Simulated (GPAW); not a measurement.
**Dielectric function and optical constants of MnO2 (Pyrolusite)**

Aim: the dielectric function of MnO2 (Pyrolusite), and the optical constants that follow from it.

Method: DFT, PBE, plane-wave PAW (GPAW data sets), scalar-relativistic, RPA, optical limit, in GPAW 26.7.0.

## 1. The structure

Symmetry: P4_2/mnm, No. 136, tetragonal system. The conventional cell has a = 4.398 Å, b = 4.398 Å, c = 2.873 Å, α = 90.00°, β = 90.00°, γ = 90.00°. Mn has 6 O at 1.88 to 1.90 Å nearest. Nearest to O lie 3 Mn at 1.88 to 1.90 Å. Farther neighbours and most contacts between anions are not listed.

## 2. Ground state

First the ground state: is it a metal or has it a gap?

This step: DFT, PBE, plane-wave PAW (GPAW data sets), scalar-relativistic, ground state (GPAW 26.7.0).

gs.py reads:

```python
from ase import Atoms
from ase.dft.bandgap import bandgap
from gpaw import GPAW, PW, FermiDirac

atoms = Atoms(['Mn', 'Mn', 'O', 'O', 'O', 'O'],
              cell=[[4.39830000, 0.00000000, 0.00000000],
                    [0.00000000, 4.39830000, 0.00000000],
                    [0.00000000, 0.00000000, 2.87300000]],
              scaled_positions=[[0.50000000, 0.50000000, 0.50000000],
                                [0.00000000, 0.00000000, 0.00000000],
                                [0.80515000, 0.19485000, 0.50000000],
                                [0.69485000, 0.69485000, 0.00000000],
                                [0.19485000, 0.80515000, 0.50000000],
                                [0.30515000, 0.30515000, 0.00000000]],
              pbc=[True, True, True])
atoms.set_initial_magnetic_moments([4.0, 4.0, 0.0, 0.0, 0.0, 0.0])
atoms.calc = GPAW(mode=PW(450), xc='PBE', kpts={'size': (5, 5, 8), 'gamma': True},
                  occupations=FermiDirac(0.05), maxiter=150, txt='gs.txt')
print('energy (eV)', atoms.get_potential_energy())
print('Fermi level (eV)', atoms.calc.get_fermi_level())
print('valence electrons', atoms.calc.get_number_of_electrons())
print('gap (eV)', bandgap(atoms.calc, output=None)[0])
print('direct gap (eV)', bandgap(atoms.calc, direct=True, output=None)[0])
print('moments', atoms.get_magnetic_moments().round(3).tolist())
atoms.calc.write('gs.gpw')
```

Run with:

```bash
> OMP_NUM_THREADS=1 python gs.py
```

Numbers of over 12 decimals in the logs are rounded to 6 here.

Log:

```text
__  _  _
 | _ |_)|_||  |
 |__||  | ||/\| - 26.7.0

Versions:
  Python: 3.12.14
  ASE:    3.29.0
  Numpy:  2.5.5
  Scipy:  1.18.1
  Libxc:  7.0.0

Input parameters:
  mode=PW(ecut=450.000000),
  kpts=MonkhorstPack(size=(5, 5, 8), gamma=True),
  maxiter=150,
  occupations=Occupations(name='fermi-dirac', width=0.05, fixmagmom=False),
  xc=XC(name='PBE')

Diagonalizing LCAO Hamiltonian
Converting LCAO to pw mode
    .----------.
   /|          |
  / |          |
 *  | O Mn     |
 |  .-----O----.
 | /       O  /
 |/  O       /
 Mn---------*

Atoms  # Å, Bohr magnetons
|   | symbol |        x |        y |        z |    initial magnetic moments |
| 0 |     Mn | 2.199150 | 2.199150 | 1.436500 | ( 0.0000,  0.0000,  4.0000) |
| 1 |     Mn | 0.000000 | 0.000000 | 0.000000 | ( 0.0000,  0.0000,  4.0000) |
| 2 |      O | 3.541291 | 0.857009 | 1.436500 | ( 0.0000,  0.0000,  0.0000) |
| 3 |      O | 3.056159 | 3.056159 | 0.000000 | ( 0.0000,  0.0000,  0.0000) |
| 4 |      O | 0.857009 | 3.541291 | 1.436500 | ( 0.0000,  0.0000,  0.0000) |
| 5 |      O | 1.342141 | 1.342141 | 0.000000 | ( 0.0000,  0.0000,  0.0000) |

Unit cell  # Å
| periodic |        x |        y |        z |  lengths |    angles |
|      yes | 4.398300 | 0.000000 | 0.000000 | 4.398300 | 90.000000 |
|      yes | 0.000000 | 4.398300 | 0.000000 | 4.398300 | 90.000000 |
|      yes | 0.000000 | 0.000000 | 2.873000 | 2.873000 | 90.000000 |

Number of symmetries: 8
Symmetry operations  # r_c * U_cc + t_c -> r_c
|   | kind |            matrix            |
| 0 |  E   |  1, 0, 0,  0, 1, 0,  0, 0, 1 |
| 1 |  σ   |  1, 0, 0,  0, 1, 0,  0, 0,-1 |
| 2 |  σ   |  0, 1, 0,  1, 0, 0,  0, 0, 1 |
| 3 |  C2  |  0, 1, 0,  1, 0, 0,  0, 0,-1 |
| 4 |  σ   |  0,-1, 0, -1, 0, 0,  0, 0, 1 |
| 5 |  C2  |  0,-1, 0, -1, 0, 0,  0, 0,-1 |
| 6 |  C2  | -1, 0, 0,  0,-1, 0,  0, 0, 1 |
| 7 |  i   | -1, 0, 0,  0,-1, 0,  0, 0,-1 |

BZ-sampling:
  Number of BZ points: 200
  Number of IBZ points: 45

  Monkhorst-Pack size: [5, 5, 8]
  Monkhorst-Pack shift: [0.0, 0.0, 0.0625]

K-points  # in reciprocal-cell coordinates
|     |                                coordinates |     weight |
|   0 | (  0.00000000,   0.00000000,   0.00000000) | 0.00500000 |
|   1 | (  0.00000000,   0.00000000,   0.12500000) | 0.01000000 |
|   2 | (  0.00000000,   0.00000000,   0.25000000) | 0.01000000 |
|   3 | (  0.00000000,   0.00000000,   0.37500000) | 0.01000000 |
|   4 | (  0.00000000,   0.00000000,   0.50000000) | 0.00500000 |
|   5 | (  0.20000000,  -0.20000000,   0.00000000) | 0.01000000 |
|   6 | (  0.20000000,  -0.20000000,   0.12500000) | 0.02000000 |
|   7 | (  0.20000000,  -0.20000000,   0.25000000) | 0.02000000 |
|   8 | (  0.20000000,  -0.20000000,   0.37500000) | 0.02000000 |
|   9 | (  0.20000000,  -0.20000000,   0.50000000) | 0.01000000 |
| ... |                                            |            |
|  44 | (  0.40000000,   0.40000000,   0.50000000) | 0.01000000 |

Plane wave coefficients: 1234
Cutoff: 450.000000 eV

Spin-components: 2 (collinear spins)
Bands:           42
Projectors:      32
Spin-degeneracy: 1
Datatype:        complex128

Parallelization:
  kpt:    1
  domain: 1
  band:   1

Density:
  Valence electrons: 54.0
  Components: 2
  Grid points: [24 24 15]
  Charge: 0.0  # |e|

Potential:
  Grid points: [24 24 15]

species:
  Mn:
    name:    Manganese
    id:
    Z:       25.0
    valence: 15
    core:    10
    charge:  0.0  # [|e|]
    compensation charges:
      type: gauss
      rc: 0.38  # [Å]
      lmax: 2
    cutoffs:
      filter: 2.14  # [Å]
      core: 0.86  # [Å]
    projectors
    | kind |    occ | energy [eV] | rcut [Å] |
    |   3s |  2.000 |     -85.859 |    1.275 |
    |   4s |  2.000 |      -5.106 |    1.275 |
    |   3p |  6.000 |     -54.597 |    1.281 |
    |   4p |  0.000 |      -1.371 |    1.281 |
    |   3d |  5.000 |      -6.771 |    1.138 |
    |    d |        |      20.441 |    1.138 |

    Using partial waves for Mn as LCAO basis

  O:
    name:    Oxygen
    id:
    Z:       8.0
    valence: 6
    core:    2
    charge:  0.0  # [|e|]
    compensation charges:
      type: gauss
      rc: 0.21  # [Å]
      lmax: 2
    cutoffs:
      filter: 1.17  # [Å]
      core: 0.83  # [Å]
    projectors
    | kind |    occ | energy [eV] | rcut [Å] |
    |   2s |  2.000 |     -23.961 |    0.688 |
    |   2p |  4.000 |      -9.029 |    0.598 |
    |    s |        |       3.251 |    0.688 |
    |    p |        |      18.182 |    0.598 |
    |    d |        |       0.000 |    0.619 |

    Using partial waves for O as LCAO basis

Reference energy: -71191.585350  # eV

eigensolver:
  PPCG
  Converge bands: occupied
  niter=2

density mixing:
  MSR1-Mixer
  Pratt-step length: 0.05
  Maximum mixing coefficient: 0.75
  Old densities: 10
  SVD Regularization: 0.005
  Good broyden scale: 1.0
  Trust region scale: 1.0
  Backstep threshold: 4.0
  History deletion threshold: 6.0
  Fourier metric: weight=20.0, sigma=0.015

occupation numbers:
  Fermi-Dirac:
    width: 0.0500  # eV

poisson solver:
  ecut: 3600.000000  # eV

xc functional:
  name: PBE with 2 nearest neighbor stencil

convergence criteria:
- Maximum [total energy] change in last 3 cyles: 0.0005 eV / valence electron
- Maximum integral of absolute [dens]ity change: 0.0001 electrons / valence electron
- Maximum integral of absolute [eigenst]ate change: 4e-08 eV^2 / valence electron
maximum number of iterations: 150

SCF iterations
|iter     |      energy | eigst |  dens |  magmom |
|iter:   1||  -50.815639 | +0.15 |       |  +8.0040|
|iter:   2||  -48.577243 | -1.77 | -0.80 |  +7.9038|
|iter:   3||  -46.114046 | -0.99 | -0.86 |  +7.1736|
|iter:   4||  -45.991245 | -2.00 | -1.19 |  +6.8730|
|iter:   5||  -46.133608 | -2.13 | -1.32 |  +6.2593|
|iter:   6||  -46.192666 | -2.74 | -1.68 |  +5.9592|
|iter:   7||  -46.178896 | -3.31 | -2.02 |  +5.9514|
|iter:   8||  -46.179599c| -3.89 | -2.21 |  +5.9841|
|iter:   9||  -46.180399c| -4.16 | -2.57 |  +5.9855|
|iter:  10||  -46.180230c| -4.66 | -2.82 |  +5.9881|
|iter:  11||  -46.180253c| -6.19 | -3.44 |  +5.9912|
|iter:  12||  -46.180245c| -6.89 | -3.90 |  +5.9911|
|iter:  13||  -46.180244c| -7.47c| -4.64c|  +5.9908|

Converged in 13 steps
SCF loop duration: 119.497 s (9.192 s/step)
Energy contributions relative to reference atoms: (reference = -71191.585350)

Energy contributions:
  Kinetic:          24.063966
  Coulomb:         -24.044064
  Zero:              0.069889
  External:          0.000000
  Xc:              -46.268319
  Entropy:          -0.003430
  Spinorbit:         0.000000
  ----------------------------
  Free energy:     -46.181959
  Extrapolated:    -46.180244

dipole moment: (-10.226220, -10.226220, -22.882493)  # |e|*Ang

Total magnetic moment: (0.000000, 0.000000, 5.990781)

Local magnetic moments
|        x |        y |        z |
| 0.000000 | 0.000000 | 2.684416 |  # Mn   0
| 0.000000 | 0.000000 | 2.684502 |  # Mn   1
| 0.000000 | 0.000000 | 0.072535 |  # O    2
| 0.000000 | 0.000000 | 0.072570 |  # O    3
| 0.000000 | 0.000000 | 0.072535 |  # O    4
| 0.000000 | 0.000000 | 0.072570 |  # O    5

Fermi level: 6.495
Eigenvalues  # (at kpt = [0.000, 0.000, 0.000])
| band index |      eig [eV] | occ [0-1] |      eig [eV] | occ [0-1] |
|          0 |       -75.527 |     1.000 |       -72.451 |     1.000 |
|        ... |               |           |               |           |
|         20 |         3.576 |     1.000 |         4.683 |     1.000 |
|         21 |         3.706 |     1.000 |         5.387 |     1.000 |
|         22 |         3.838 |     1.000 |         5.387 |     1.000 |
|         23 |         3.838 |     1.000 |         6.006 |     1.000 |
|         24 |         4.019 |     1.000 |         6.562 |     0.210 |
|         25 |         4.647 |     1.000 |         6.881 |     0.000 |
|         26 |         5.108 |     1.000 |         7.001 |     0.000 |
|         27 |         5.108 |     1.000 |         7.001 |     0.000 |
|         28 |         5.679 |     1.000 |         7.194 |     0.000 |
|         29 |         6.306 |     0.978 |         8.257 |     0.000 |
|         30 |         6.335 |     0.961 |         9.221 |     0.000 |
|         31 |         9.274 |     0.000 |        10.558 |     0.000 |
|         32 |         9.275 |     0.000 |        10.558 |     0.000 |
|         33 |         9.994 |     0.000 |        11.583 |     0.000 |
|         34 |        13.892 |     0.000 |        14.363 |     0.000 |
|        ... |               |           |               |           |
|         41 |        25.016 |     0.000 |        25.897 |     0.000 |

No gap
No difference between direct/indirect transitions

--- standard output ---
energy (eV) -46.180244
Fermi level (eV) 6.495422
valence electrons 54.0
gap (eV) 0.0
direct gap (eV) 0.0
moments [2.684, 2.685, 0.073, 0.073, 0.073, 0.073]
```

Run time: 2.1 min. Hardware: 1 thread of Arm Neoverse V1, shared host; peak memory 0.23 GiB.

Read-outs, printed or worked out from the files:

| Quantity | Value |
| --- | --- |
| energy | -46.18 eV |
| Fermi energy | 6.495 eV |
| electrons | 54 |
| site moments | 2.684, 2.685, 0.073, 0.073, 0.073, 0.073 μB |

There are states at the Fermi level within the smearing, so the occupations stay smeared and the carriers get a Drude term.

## 3. Bands for the response

At the fixed density, many empty bands are solved on the mesh of the response, since the spectrum sums over them.

This step: DFT, PBE, plane-wave PAW (GPAW data sets), scalar-relativistic, bands at fixed density (GPAW 26.7.0).

nscf.py reads:

```python
from ase.dft.bandgap import bandgap
from gpaw import GPAW, FermiDirac

calc = GPAW('gs.gpw').fixed_density(kpts={'size': (8, 8, 12), 'gamma': True}, nbands=54, convergence={'bands': 48},
                                    occupations=FermiDirac(0.05), txt='nscf.txt')
print('gap (eV)', bandgap(calc, output=None)[0])
print('direct gap (eV)', bandgap(calc, direct=True, output=None)[0])
print('top band over the Fermi level (eV)', min(calc.get_eigenvalues(kpt=k)[47] for k in range(len(calc.get_ibz_k_points()))) - calc.get_fermi_level())
calc.write('full.gpw', mode='all')
```

Run with:

```bash
> OMP_NUM_THREADS=1 python nscf.py
```

Log:

```text
Diagonalizing LCAO Hamiltonian
Converting LCAO to pw mode
convergence criteria:
- Maximum integral of absolute [eigenst]ate change: 4e-08 eV^2 / valence electron
maximum number of iterations: 150

SCF iterations
|iter     |      energy | eigst |  dens |  magmom |
|iter:   1||             | +2.26 |       |  +5.9908|
|iter:   2||             | +1.08 |       |  +5.9908|
|iter:   3||             | -0.18 |       |  +5.9908|
|iter:   4||             | -1.55 |       |  +5.9908|
|iter:   5||             | -2.67 |       |  +5.9908|
|iter:   6||             | -3.94 |       |  +5.9908|
|iter:   7||             | -5.02 |       |  +5.9908|
|iter:   8||             | -6.12 |       |  +5.9908|
|iter:   9||             | -7.06 |       |  +5.9908|
|iter:  10||             | -7.86c|       |  +5.9908|
SCF steps: 10
  __  _  _
 | _ |_)|_||  |
 |__||  | ||/\| - 26.7.0

Versions:
  Python: 3.12.14
  ASE:    3.29.0
  Numpy:  2.5.5
  Scipy:  1.18.1
  Libxc:  7.0.0

Input parameters:
  mode=PW(ecut=450.000000),
  convergence={'bands': 48},
  gpts=array([24, 24, 15]),
  kpts=MonkhorstPack(size=(8, 8, 12), gamma=True),
  maxiter=150,
  nbands=54,
  occupations=Occupations(name='fermi-dirac', width=0.05, fixmagmom=False),
  parallel={},
  xc=XC(name='PBE')

--- standard output ---
gap (eV) 0.0
direct gap (eV) 0.0
top band over the Fermi level (eV) 21.229243
```

Wall time 5.9 min (1 thread); peak memory 0.54 GiB.

(Continued in part 2 of 2.)

[Machine, clock and banner lines and Python warnings are left out of the logs.]

[Logs are printed without paths, hosts, clocks, repeated set-up lines and the standing remarks that a program may print on its own settings, such as how far it seeks lower states.]

[Hosts, paths, dates, database ids (printed as entryN), source tags and the programs' standing remarks are cut or masked in the printed files.]
